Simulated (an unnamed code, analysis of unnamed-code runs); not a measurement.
# Does V_In go to the (010) surface of InS?, part 2 of 2

Question: does neutral V_In prefer the (010) surface of InS or the inside, and by how much? The same defect is put at one site in each of several layers from the top towards the middle of one slab. Model: a cell of 72 host atoms with 1 In taken out.

unnamed code; plane-wave PAW DFT, PBEsol and LDA; a slab with vacuum, neutral defects.

So far. Step 2 (The clean slab): On a dense mesh the slab's energy differs by 18 meV an atom, so the supercells take one more k-point along each vector. Step 3 (Does the supercell reconstruct?): Atoms end at most 0.10 Å from the small cell's positions, so the small cell's structure is at least a local minimum.

**5. Energies and states**

Level of this step: plane-wave PAW DFT, PBEsol, periodic cell with vacuum; single point of a neutral defect in a slab on the structure relaxed with PBEsol; PAW set soft_1 (unnamed code).

Single points on the relaxed structures give the energies, all at one sampling, and show where the defect's states lie.

layer1_M1.point.pbesol/input.yaml reads:

```yaml
crystal:
  lattice:
    - [11.864796, 0.0, 0.0]
    - [0.0, 10.651148, 0.0]
    - [0.0, 0.0, 27.0]
  atoms:
    - { symbol: In, position: [0.16721261, 0.64208913, 0.33126212] }
    - { symbol: In, position: [0.16730253, 0.36178267, 0.30294647] }
[... 30 atom lines left out ...]
    - { symbol: In, position: [0.50110185, 0.61333574, 0.69282867] }
[... 1 atom line left out ...]
    - { symbol: In, position: [0.66705517, 0.87654864, 0.60630773] }
[... 8 atom lines left out ...]
    - { symbol: S, position: [0.49581733, 0.83946065, 0.66343458] }
[... 1 atom line left out ...]
    - { symbol: S, position: [0.66733813, 0.587568, 0.74510868] }
[... 9 atom lines left out ...]
    - { symbol: In, position: [0.83317866, 0.61335617, 0.69261439] }
[... 11 atom lines left out ...]
    - { symbol: S, position: [0.83852941, 0.8394146, 0.66335524] }
[... 2 atom lines left out ...]
    - { symbol: S, position: [1.001388, 0.35534362, 0.57332654] }
basis:
  ecutwfc: 420
  xc_grid: 2
hamiltonian:
  xc: pbesol
  pseudopotentials: { kind: paw, paw: { folder: soft_1 }, xc_functional: pbe }
kpoints:
  mp_grid: { grid: [2, 2, 1] }
magnetization:
  spin_polarized: true
  initial_magnetization: 1
  spin_locking: { lock_magnetization: hard }
scf:
  occupations: { method: fermi_dirac, width: 0.01 }
  max_iter: 80
output:
  forces: true
  eigenvalues: true
  eigenstates: { localisation: true }
  populations: true
checkpoint:
  write: "../layer1_M1.point.pbesol.run"
  compress: false
  write_wavefunctions: false
  write_every: 100000
```

Command:

```bash
$ dft run input.yaml --threads 32 --pin off --max-ram 84787MiB --backend cuda --events-out ev --progress --plain --runs-dir out --max-vram 78GiB
```

Log:

```text
[...]
Crystal: 71 atoms, lattice volume = 3412.090 Å³
Basis set: ecut = 420 eV, 66735 PW (Γ), exchange–correlation on 160×144×384 points (8 copies of the dense FFT grid, shifted against one another)
Bands: 407, of which v1, the nominal top of the filled ones, is band 336 counted from 1 (335 counted from 0)
[...]
k-points: 4
[...]
SCF iter   2: F=—  HF=-225279.417460 eV  |F-HF|=—  |Δ(HF+E_count)|=    1.16e1  Δρ=8.09e-3 (↑8.09e-3 ↓8.04e-3)  dr2=1.34e1  dr2_m=2.19e-2  M=1.000 μB ∫|m|=1.022 μB  β_m=0.45  ethr=3.10e-3  ⟨swp⟩=3.0  H [...]
[...]
SCF iter   6: F=—  HF=-225276.232386 eV  |F-HF|=—  |Δ(HF+E_count)|=   1.31e-2  Δρ=3.78e-4 (↑2.43e-4 ↓3.78e-4)  dr2=2.49e-2  dr2_m=7.43e-4  M=1.000 μB ∫|m|=1.072 μB  β_m=0.52  ethr=2.66e-5  ⟨swp⟩=2.8   [...]
[...]
SCF iter  12: F=—  HF=-225276.232510 eV  |F-HF|=—  |Δ(HF+E_count)|=   2.16e-6  Δρ=2.23e-6 (↑1.70e-6 ↓2.23e-6)  dr2=1.90e-6  dr2_m=1.74e-8  M=1.000 μB ∫|m|=1.080 μB  β_m=0.57  ethr=7.17e-10  ⟨swp⟩=2.0  [...]
[...]
SCF 1 converged in 14 iterations: F = -225276.232511 eV  dr2 = 2.72e-8
[...]
SCF converged after 14 iterations
[...]
--- Löwdin populations: 71 sites ---
[...]
spilling = 0.003387 (of n_electrons = 671.000000)
[...]
```

It took 9.4 s on 1 × NVIDIA GB200 with 32 threads of Arm Neoverse V2, shared host; peak memory 6.3 GiB; 2.4 min of CPU time.

States next to the filling edge at the first k-point, on the run's own zero (eigenstates.tsv). The participation number counts the atoms that a state is spread over, of 71; bands count from 0.

```tsv
spin	band	energy (eV)	occupation	participation	largest share on	share
down	329	0.299	1.00	31.6	S46	0.07
down	330	0.344	1.00	27.0	S18	0.08
down	331	0.379	1.00	27.0	S46	0.14
down	332	0.485	1.00	24.0	In59	0.09
down	333	0.648	1.00	29.6	In59	0.10
down	334	0.651	1.00	9.6	In12	0.21
down	335	0.908	0.00	15.3	S46	0.21
down	336	1.885	0.00	21.3	In3	0.08
down	337	2.139	0.00	33.2	In26	0.05
down	338	2.251	0.00	15.7	In25	0.14
down	339	2.252	0.00	15.2	In1	0.12
up	330	0.335	1.00	27.1	S18	0.07
up	331	0.338	1.00	29.0	S65	0.07
up	332	0.458	1.00	23.3	In59	0.09
up	333	0.589	1.00	9.0	In59	0.18
up	334	0.607	1.00	37.6	S46	0.06
up	335	0.792	1.00	29.9	S46	0.10
up	336	1.883	0.00	21.3	In3	0.08
up	337	2.136	0.00	33.4	In26	0.05
up	338	2.250	0.00	15.7	In25	0.14
up	339	2.251	0.00	15.2	In1	0.12
up	340	2.465	0.00	14.8	S13	0.13
```

Under PBEsol, periodic cell with vacuum at the first k-point of a 2×2×1 Γ-centred mesh, the highest filled state is spin up, spread over 30 of 71 atoms, and the lowest empty one, 0.12 eV above it, is spin down, spread over 15 of 71 atoms.

The largest moments in the atoms' spheres: S46 0.16, S70 0.04, S23 0.04, S47 0.04, S71 0.03, S24 0.02 μB.

Against the clean slab and In (body-centred tetragonal):

```tsv
layer	depth (Å)	total moment (μB)	formation energy (eV)	against the deepest layer (eV)
1	0.25	1	0.97	-1.27
1	0.25	3	1.69	-0.55
2	1.47	1	2.11	-0.13
2	1.47	3	3.32	1.08
3	3.04	1	2.64	0.40
3	3.04	3	3.45	1.21
4	4.08	1	2.24	0.00
4	4.08	3	2.53	0.29
```

**6. The same structures under LDA**

LDA on the same structures tests whether the order of the layers belongs to the functional.

layer1_M1.point.lda/input.yaml, as its differences from layer1_M1.point.pbesol/input.yaml of step 5:

```diff
@@ -26,3 +26,3 @@
 hamiltonian:
-  xc: pbesol
+  xc: lda
   pseudopotentials: { kind: paw, paw: { folder: soft_1 }, xc_functional: pbe }
@@ -36,3 +36,3 @@
   occupations: { method: fermi_dirac, width: 0.01 }
-  max_iter: 80
+  max_iter: 100
 output:
@@ -43,3 +43,3 @@
 checkpoint:
-  write: "../layer1_M1.point.pbesol.run"
+  write: "../layer1_M1.point.lda.run"
   compress: false
```

Log:

```text
[...]
Crystal: 71 atoms, lattice volume = 3412.090 Å³
Basis set: ecut = 420 eV, 66735 PW (Γ), exchange–correlation on 160×144×384 points (8 copies of the dense FFT grid, shifted against one another)
Bands: 407, of which v1, the nominal top of the filled ones, is band 336 counted from 1 (335 counted from 0)
[...]
k-points: 4
[...]
SCF iter   5: F=—  HF=-222332.362510 eV  |F-HF|=—  |Δ(HF+E_count)|=   1.33e-1  Δρ=9.94e-4 (↑6.97e-4 ↓9.94e-4)  dr2=1.26e-1  dr2_m=4.30e-3  M=1.000 μB ∫|m|=1.044 μB  β_m=0.48  ethr=1.65e-4  ⟨swp⟩=2.8   [...]
SCF iter   6: F=—  HF=-222332.351170 eV  |F-HF|=—  |Δ(HF+E_count)|=   1.13e-2  Δρ=2.40e-4 (↑2.05e-4 ↓2.40e-4)  dr2=1.07e-2  dr2_m=2.17e-4  M=1.000 μB ∫|m|=1.047 μB  β_m=0.49  ethr=1.88e-5  ⟨swp⟩=2.8   [...]
[...]
SCF 1 converged in 14 iterations: F = -222332.350597 eV  dr2 = 1.29e-8
[...]
SCF converged after 14 iterations
[...]
--- Löwdin populations: 71 sites ---
[...]
spilling = 0.003341 (of n_electrons = 671.000000)
[...]
```

It took 9.4 s on 1 × NVIDIA GB200 with 32 threads; peak memory 6.4 GiB.

Against the clean slab and In (body-centred tetragonal):

```tsv
layer	depth (Å)	total moment (μB)	formation energy (eV)	against the deepest layer (eV)
1	0.25	1	1.03	-1.36
1	0.25	3	1.55	-0.83
2	1.47	1	2.27	-0.12
2	1.47	3	3.25	0.87
3	3.04	1	2.71	0.33
3	3.04	3	3.45	1.06
4	4.08	1	2.39	0.00
4	4.08	3	2.66	0.27
```

The highest layer obtained now stands −1.36 eV from the deepest, against −1.27 eV before.

**7. Results**

| Item | Value |
| --- | --- |
| highest less deepest of the layers obtained (PBEsol) | -1.27 eV |
| layer of the lowest energy (PBEsol), structures unlike | 1 |
| highest less deepest of the layers obtained (LDA) | -1.36 eV |
| layer of the lowest energy (LDA), structures unlike | 1 |

**Reading.** Under PBEsol V_In is 1.27 eV lower in layer 1 than in layer 4, 4.1 Å down. But host atoms moved by over 1.2 Å in layer 2 at 1 μB (2.5 Å), layer 2 at 3 μB (1.4 Å) and layer 3 at 1 μB (1.4 Å): the surface or the defect's shell rebuilt itself there, so the layers are not compared like for like and these differences are no segregation energies. The functionals give the same layer as lowest. The clean slab's gap at this sampling is 0.52 eV. Limits: neutral states alone; one site a layer, which need not be the same crystallographic site in every layer, at most four layers; one defect on one side of the slab, 10.7 Å from its images and with no dipole correction; the deepest layer of so thin a slab is not yet bulk, and the thickness was not varied; the in-plane lattice is the database's, not relaxed here; no adsorbates, no temperature.

[Logs are printed without paths, hosts, clocks, repeated set-up lines and the standing remarks that a program may print on its own settings, such as how far it seeks lower states.]

[Hosts, paths, dates, database ids (printed as entryN), source tags and the programs' standing remarks are cut or masked in the printed files.]

[Maps of the electrostatic potential energy from the unnamed code leave out the sawtooth potential of an applied field or a dipole correction, so their vacuum need not be flat.]
